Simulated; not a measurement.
# HfO2 (Fm-3m) under uniaxial strain along [110], part 2 of 2

Aim: how do the optical modes of HfO2 (Fm-3m) shift and split under this strain?

DFT PBEsol, scalar-relativistic, plane waves, PAW; PAW set soft_1.

So far, mean static dielectric tensor (ions relaxed, fixed cell): step 5 (modes at rest) 36.7.

**7. Modes of this member: uniaxial strain of +4 % along [110]**

The zone-centre modes follow for uniaxial strain of +4 % along [110].

File input.yaml:

```yaml
crystal:
  lattice:
    - [0.0809652629, 2.5421793677, 2.5171530486]
    - [2.5421793677, 0.0809652629, 2.5171530486]
    - [2.6231446305, 2.6231446305, -1.0e-10]
  atoms:
    - { symbol: O, position: [0.2453876439, 0.2453876439, 0.2546123561] }
    - { symbol: O, position: [0.7546123561, 0.7546123561, 0.7453876439] }
    - { symbol: Hf, position: [0.0, 0.0, 0.0] }
kpoints:
  mp_grid: { grid: [8, 8, 8] }
hamiltonian:
  xc: pbesol
  pseudopotentials: { kind: paw, paw: { folder: soft_1 }, xc_functional: pbe }
scf:
  occupations: { method: fixed }
output:
  eigenvalues: true
phonons:
  method: dfpt
```

Launch:

```sh
> dft run input.yaml --threads 4 --pin off --max-ram 10240MiB --backend cpu --events-out ev --progress --plain --runs-dir out
```

Numbers of over 12 decimals in the logs are rounded to 6 here.

What it wrote:

```text
zone centre: on kpoints.mp_grid the ground state, and the responses unless they are solved on pairs of k-points, stand on 150 of the mesh's 512 k-points, reduced under 2 symmetry operations, with k and −k counted as one. Each operation leaves every solved displacement unchanged or reverses it
[...]
Crystal: 3 atoms, lattice volume = 32.502 Å³
Basis set: ecut = 420 eV, 631 PW (Γ), exchange–correlation on 60×60×60 points (8 copies of the dense FFT grid, shifted against one another)
Bands: 23, of which v1, the nominal top of the filled ones, is band 19 counted from 1 (18 counted from 0)
Symmetry: 8 space group operations
k-points: 150 of 512 (irreducible under 2 space group operations, time reversal used)
[...]
SCF iter   1: F=—  HF=-16726.406556 eV  |F-HF|=—  |Δ(HF+E_count)|=         —  Δρ=9.08e-2  dr2=1.96e0  ethr=3.10e-3  ⟨swp⟩=4.1  Hψ=11382  notcnv=0  defer=289
[...]
SCF iter  10: F=-16725.815455 eV  HF=-16725.815455 eV  |F-HF|=3.64e-12  |Δ(HF+E_count)|=  2.98e-10  Δρ=5.47e-8  dr2=5.70e-13  ethr=1.00e-12  ⟨swp⟩=8.3  Hψ=22770  notcnv=0
SCF 1 converged in 10 iterations: F = -16725.815455 eV  dr2 = 5.70e-13
[...]
SCF converged after 10 iterations
Free energy (F): -16725.815455 eV
[...]
Internal energy: -16725.815455 eV  (E = F + TS)
E sigma→0 (E₀):  -16725.815455 eV
Fermi energy:    14.788257 eV
[...]
--- Band table (eV; the first three rows and the last of 150) ---
  k-point 0: bands = [... 15 lower, 9.3810, 13.9845, 14.1053, 14.1823, 18.4791, 18.5338, 20.3268, 24.9185]
  k-point 1: bands = [... 15 lower, 9.6059, 13.6692, 13.7379, 13.8636, 18.7766, 18.7780, 20.9390, 24.1658]
  k-point 2: bands = [... 15 lower, 10.5909, 12.7487, 13.2929, 13.2968, 19.1074, 19.2624, 21.6388, 23.4834]
  k-point 149: bands = [... 15 lower, 11.4232, 12.7774, 13.4065, 14.7883, 18.3793, 20.1733, 21.3915, 22.4463]
[...]
ASR residual: 1.526e-5 → 0.000e0 eV/Å²; symmetrization residual: 3.985e-7 eV/Å²
  ASR residual per site (eV/Å²): 7.85e-6 7.85e-6 1.53e-5
  Γ frequencies (cm⁻¹): 0.00 0.00 0.00 176.51 230.58 257.97 553.09 571.15 584.62
  non-analytic LO–TO correction: not included (Born effective charges unavailable; polar crystals: no LO–TO splitting at Γ)
```

The job ended after 12 s (4 threads of Arm Neoverse V2, shared host; peak memory 0.66 GiB).

This step gave:

| Item | Value |
| --- | --- |
| sum-rule residual before enforcement | 1.53e-5 eV/Å² |
| point group | mmm |
| highest optical mode at the zone centre (no LO-TO term) | 584.6 cm⁻¹ |
| lowest optical zone-centre mode | 176.5 cm⁻¹ |

Without the LO-TO term. Patterns of degenerate modes are one choice out of their space. The modes at Γ (shares of kinetic energy by element, %):

| mode | frequency (cm⁻¹) | symmetry | O % | Hf % |
| --- | --- | --- | --- | --- |
| 1 | 0.0 | acoustic | 15 | 85 |
| 2 | 0.0 | acoustic | 15 | 85 |
| 3 | 0.0 | acoustic | 15 | 85 |
| 4 | 176.5 | B2u | 85 | 15 |
| 5 | 230.6 | B1u | 85 | 15 |
| 6 | 258.0 | B3u | 85 | 15 |
| 7 | 553.1 | B3g | 100 | 0 |
| 8 | 571.1 | B2g | 100 | 0 |
| 9 | 584.6 | Ag | 100 | 0 |

Displacements in mode 4 (176.5 cm⁻¹), the largest set to 1:
```
O1   1.00  1.00  0.00
O2   1.00  1.00  0.00
Hf3 -0.18 -0.18  0.00
```

Displacements in mode 9 (584.6 cm⁻¹), the largest set to 1:
```
O1   0.00  0.00  1.00
O2   0.00  0.00 -1.00
Hf3  0.00  0.00  0.00
```

Without the LO-TO term the lowest optical mode is real, 177 cm⁻¹, and the highest lies at 584.6 cm⁻¹.

**8. Relaxation of a member: uniaxial strain of -4 % along [110]**

The cell takes a uniaxial strain of -4 % along [110]. The strained length and the angles are held, while the rest of the cell and the atoms relax.

input.yaml, the sections that differ from step 7:

```yaml
crystal:
  lattice:
    - [-0.0753589257, 2.4967232001, 2.5284976517]
    - [2.4967232001, -0.0753589257, 2.5284976517]
    - [2.4213642744, 2.4213642744, 0.0]
  atoms:
    - { symbol: O, position: [0.2541028976, 0.2541028976, 0.2458971024] }
    - { symbol: O, position: [0.7458971024, 0.7458971024, 0.7541028976] }
    - { symbol: Hf, position: [0.0, 0.0, 0.0] }
  conventional_axes: [[0, 0, 1], [1, -1, 0], [1, 1, -1]]
output:
  forces: true
  stress: true
  eigenvalues: true
relax:
  adjacent_minimum: "off"
  f_tol: 0.001
  max_steps: 60
  cell: { stress_tol: 0.01, fix: [a, angles] }
# kpoints, hamiltonian, scf: as in step 7
# phonons: removed
```

What it wrote:

```text
[...]
Crystal: 3 atoms, lattice volume = 31.495 Å³
Basis set: ecut = 420 eV, 599 PW (Γ), exchange–correlation on 48×48×48 points (8 copies of the dense FFT grid, shifted against one another)
Bands: 23, of which v1, the nominal top of the filled ones, is band 19 counted from 1 (18 counted from 0)
Symmetry: 8 space group operations
[...]
k-points: 95 of 512
[...]
--- Relaxed structure (5 steps of the walk, 5 accepted, 2 SCFs on fresh bases) ---
[...]
cell:  # Å, volume = 31.7349 Å³
    - [-0.083813, 2.505177, 2.531145]
    - [2.505177, -0.083813, 2.531145]
    - [2.4213642744, 2.4213642744, 0.0]
  atoms:
    - { symbol: O, position: [0.255530, 0.255530, 0.244470] }
    - { symbol: O, position: [0.744470, 0.744470, 0.755530] }
    - { symbol: Hf, position: [0, 0, 0] }
[key lines of the parts left out:]
SCF converged after 5 iterations
Free energy (F): -16725.811391 eV
Fermi energy:    15.205906 eV
P = ⅓ Tr σ = 3.2886 GPa (32.886 kbar)
```

Run time: 5.8 s. Hardware: 4 threads; peak memory 0.38 GiB.

Step by step:

| step | energy less that of the first step (eV) | largest force component (eV/Å) | pressure (GPa) | volume (Å³) |
| --- | --- | --- | --- | --- |
| 1 | 0.0000 | 0.1101 | 5.49 | 31.49 |
| 2 | -0.0011 | 0.0615 | 3.25 | 31.73 |
| 3 | -0.0015 | 0.0050 | 3.15 | 31.74 |
| 4 | -0.0016 | 0.0003 | 3.30 | 31.73 |
| 5* | -0.0025 | 0.0006 | 3.36 | 31.73 |
| 6 | -0.0024 | 0.0003 | 3.29 | 31.73 |
| 7* | -0.0025 | 0.0003 | 3.29 | 31.73 |

Relaxation steps marked * repeat the geometry before them on a plane-wave basis chosen anew for their cell, so energy and pressure can jump there.

The run keeps the 8 symmetry operations that it works with, so distortions that break them were not tested.

| conventional cell, symmetrised | before | after | change |
| --- | --- | --- | --- |
| a (Å) | 3.424 | 3.424 | +0.0 % |
| b (Å) | 3.637 | 3.661 | +0.7 % |
| c (Å) | 5.057 | 5.062 | +0.1 % |
| volume (Å³/atom) | 10.50 | 10.58 | +0.8 % |

The relaxed structure:

```cif
data_structure
_symmetry_space_group_name_H-M 'P 1'
_symmetry_Int_Tables_number 1
_cell_length_a 3.5623
_cell_length_b 3.5623
_cell_length_c 3.4243
_cell_angle_alpha 61.273
_cell_angle_beta 61.273
_cell_angle_gamma 61.850
_cell_volume 31.73
loop_
_atom_site_label
_atom_site_type_symbol
_atom_site_fract_x
_atom_site_fract_y
_atom_site_fract_z
_atom_site_occupancy
O1 O 0.25553 0.25553 0.24447 1
O2 O 0.74447 0.74447 0.75553 1
Hf3 Hf 0.00000 0.00000 0.00000 1
```

This step gave:

```
pressure          : 3.289 GPa
gap on the k-mesh : 3.684 eV
volume per atom   : 10.58 Å³
```

The largest force component left is 0.34 meV/Å.

**9. Modes of this member: uniaxial strain of -4 % along [110]**

The zone-centre modes follow for uniaxial strain of -4 % along [110].

input.yaml, the sections that differ from step 8:

```yaml
crystal:
  lattice:
    - [-0.0838130959, 2.5051773703, 2.5311446937]
    - [2.5051773703, -0.0838130959, 2.5311446937]
    - [2.4213642744, 2.4213642744, 0.0]
  atoms:
    - { symbol: O, position: [0.2555296628, 0.2555296628, 0.2444703372] }
    - { symbol: O, position: [0.7444703372, 0.7444703372, 0.7555296628] }
    - { symbol: Hf, position: [0.0, 0.0, 0.0] }
output:
  eigenvalues: true
phonons:
  method: dfpt
# kpoints, hamiltonian, scf: as in step 8
# relax: removed
```

What it wrote:

```text
[...]
Crystal: 3 atoms, lattice volume = 31.735 Å³
Basis set: ecut = 420 eV, 607 PW (Γ), exchange–correlation on 48×48×48 points (8 copies of the dense FFT grid, shifted against one another)
Bands: 23, of which v1, the nominal top of the filled ones, is band 19 counted from 1 (18 counted from 0)
Symmetry: 8 space group operations
k-points: 150 of 512 (irreducible under 2 space group operations, time reversal used)
[...]
k-point 2: bands = [... 15 lower, 11.1843, 13.0583, 13.6680, 13.6702, 19.7496, 19.9246, 22.2380, 24.8859]
  k-point 149: bands = [... 15 lower, 11.8620, 13.2668, 13.8864, 15.1140, 18.8898, 20.7606, 21.8565, 23.0405]
[...]
ASR residual: 2.659e-5 → 0.000e0 eV/Å²; symmetrization residual: 1.488e-6 eV/Å²
  ASR residual per site (eV/Å²): 2.66e-5 2.66e-5 1.64e-5
  Γ frequencies (cm⁻¹): 0.00 0.00 0.00 207.77 252.25 279.40 583.29 587.89 599.51
[...]
[key lines of the parts left out:]
SCF converged after 10 iterations
Free energy (F): -16725.811391 eV
Fermi energy:    15.205906 eV
```

The job ended after 12 s (4 threads; peak memory 0.64 GiB).

Numbers from this step:

| Quantity | Value |
| --- | --- |
| sum-rule residual before enforcement | 2.66e-5 eV/Å² |
| highest optical mode at the zone centre (no LO-TO term) | 599.5 cm⁻¹ |
| lowest optical zone-centre mode | 207.8 cm⁻¹ |

Without the LO-TO term. Patterns of degenerate modes are one choice out of their space. The modes at Γ (shares of kinetic energy by element, %):

| mode | frequency (cm⁻¹) | symmetry | O % | Hf % |
| --- | --- | --- | --- | --- |
| 1 | 0.0 | acoustic | 15 | 85 |
| 2 | 0.0 | acoustic | 15 | 85 |
| 3 | 0.0 | acoustic | 15 | 85 |
| 4 | 207.8 | B2u | 85 | 15 |
| 5 | 252.2 | B1u | 85 | 15 |
| 6 | 279.4 | B3u | 85 | 15 |
| 7 | 583.3 | Ag | 100 | 0 |
| 8 | 587.9 | B3g | 100 | 0 |
| 9 | 599.5 | B2g | 100 | 0 |

Without the LO-TO term the lowest optical mode is real, 208 cm⁻¹, and the highest lies at 599.5 cm⁻¹.

**10. All members side by side**

The members are set side by side, also those not shown above.

Stress is positive in compression; energies are extrapolated to zero smearing, and E0 is that at rest; the edges not held and the atoms are relaxed in each cell. State of the crystal along the series:

| strain (%) | stress along the axis (GPa) | free strain along [-110] (%) | free strain along [001] (%) | E - E0 (meV/atom) | gap on mesh (eV) |
| --- | --- | --- | --- | --- | --- |
| -4 | 9.875 | 2.646 | 0.3525 | 13.09 | 3.684 |
| -3 | 7.238 | 1.976 | 0.2475 | 7.232 | 3.685 |
| -2 | 4.732 | 1.31 | 0.1545 | 3.152 | 3.685 |
| -1 | 2.328 | 0.6488 | 0.07223 | 0.7832 | 3.686 |
| 0 | 0.001677 | 0 | 0 | 0 | 3.688 |
| 1 | -2.269 | -0.6353 | -0.06262 | 0.7385 | 3.663 |
| 2 | -4.498 | -1.251 | -0.1167 | 3.001 | 3.639 |
| 3 | -6.687 | -1.849 | -0.1633 | 6.661 | 3.614 |
| 4 | -8.855 | -2.42 | -0.2023 | 11.73 | 3.591 |

Without the LO-TO term; optical modes are counted from below at rest and tracked from member to member by their patterns, and modes that stay within 0.3 cm⁻¹ of each other stand once; labels, where given, are those at rest, then, where named, those of the strained cell; the edges not held and the atoms are relaxed in each cell. Optical modes along the series:

| strain (%) | optical mode 1 T1u single part (cm⁻¹) | optical mode 2 T1u single part (cm⁻¹) | optical mode 3 T1u single part (cm⁻¹) | optical mode 4 T2g single part (cm⁻¹) | optical mode 5 T2g single part (cm⁻¹) | optical mode 6 T2g to Ag single part (cm⁻¹) |
| --- | --- | --- | --- | --- | --- | --- |
| -4 | 279.4 | 252.2 | 207.8 | 599.5 | 587.9 | 583.3 |
| -3 | 269.6 | 247.3 | 215.9 | 595.3 | 586.2 | 581.8 |
| -2 | 259.3 | 242.9 | 223.2 | 590.7 | 584.4 | 580.8 |
| -1 | 248.2 | 239.3 | 230 | 585.7 | 582.4 | 580.2 |
| 0 | 236.3 | 236.3 | 236.3 | 580.2 | 580.2 | 580.2 |
| 1 | 223.4 | 234 | 242.2 | 574.3 | 578.1 | 580.8 |
| 2 | 209.3 | 232.3 | 247.7 | 567.8 | 575.8 | 581.7 |
| 3 | 193.8 | 231.2 | 253.1 | 560.7 | 573.5 | 583 |
| 4 | 176.5 | 230.6 | 258 | 553.1 | 571.1 | 584.6 |

Value and slope at zero strain of a cubic (a lower polynomial where under five rows exist) through the rows within 2 % of rest. Slopes at rest:

| mode | frequency (cm⁻¹) | shift per percent of strain (cm⁻¹) | shift per GPa of compressive stress (cm⁻¹) |
| --- | --- | --- | --- |
| optical mode 1 T1u single part | 236.3 | -12.36 | 5.38 |
| optical mode 2 T1u single part | 236.3 | -2.63 | 1.15 |
| optical mode 3 T1u single part | 236.3 | 6.09 | -2.65 |
| optical mode 4 T2g single part | 580.3 | -5.71 | 2.49 |
| optical mode 5 T2g single part | 580.3 | -2.16 | 0.94 |
| optical mode 6 T2g to Ag single part | 580.3 | 0.26 | -0.12 |

**11. Results**

```
members                                                          : 9
highest optical mode at the zone centre (no LO-TO term), at rest : 580.2 cm⁻¹
Young’s modulus along [110]                                      : 230 GPa
optical mode 3 T1u single part, shift per percent                : 6.09 cm⁻¹
optical mode 4 T2g single part, shift per percent                : -5.71 cm⁻¹
optical mode 5 T2g single part, shift per percent                : -2.16 cm⁻¹
optical mode 6 T2g to Ag single part, shift per percent          : 0.26 cm⁻¹
```

The stress changes by 2.30 GPa for each percent, a Young’s modulus of 230 GPa along [110]. For each percent the free edges respond with -0.64 % along [-110] and -0.07 % along [001]. The strain lowers the symmetry: the level at 580.2 cm⁻¹ splits, into 599.5, 587.9 and 583.3 cm⁻¹ at -4 %. Within 2 % of rest optical mode 2 T1u single part and optical mode 6 T2g to Ag single part bend away from a straight line, so a single slope holds only near rest. The fastest shift in the table of slopes is -12.4 cm⁻¹ for each percent (optical mode 1 T1u single part), or 5.4 cm⁻¹ for each GPa of compressive stress. For small strain, the measured shift of a line that Raman or infrared light can see, divided by its slope, estimates the stress, if the state of stress is of this kind. For infrared-active modes these slopes hold for the transverse lines; longitudinal ones carry the field and shift otherwise. These are harmonic frequencies at zero temperature: anharmonic shifts, linewidths and thermal expansion are left out. Spin-orbit coupling is left out, which can matter for the heavy elements here. The PAW files were made for PBE; the program adapts parts of them to the functional of the run, but their partial waves stay those of PBE, an approximation that was not tested in this session. Only the zone centre was solved, so an instability at another wavevector cannot show here. The cubic phase of this oxide is a high-temperature one, known to be unstable at zero temperature to an oxygen mode at X.

[Logs are printed without paths, hosts, clocks, repeated set-up lines and the standing remarks that a program may print on its own settings, such as how far it seeks lower states.]

[Hosts, paths, dates, database ids (printed as entryN), source tags and the programs' standing remarks are cut or masked in the printed files.]
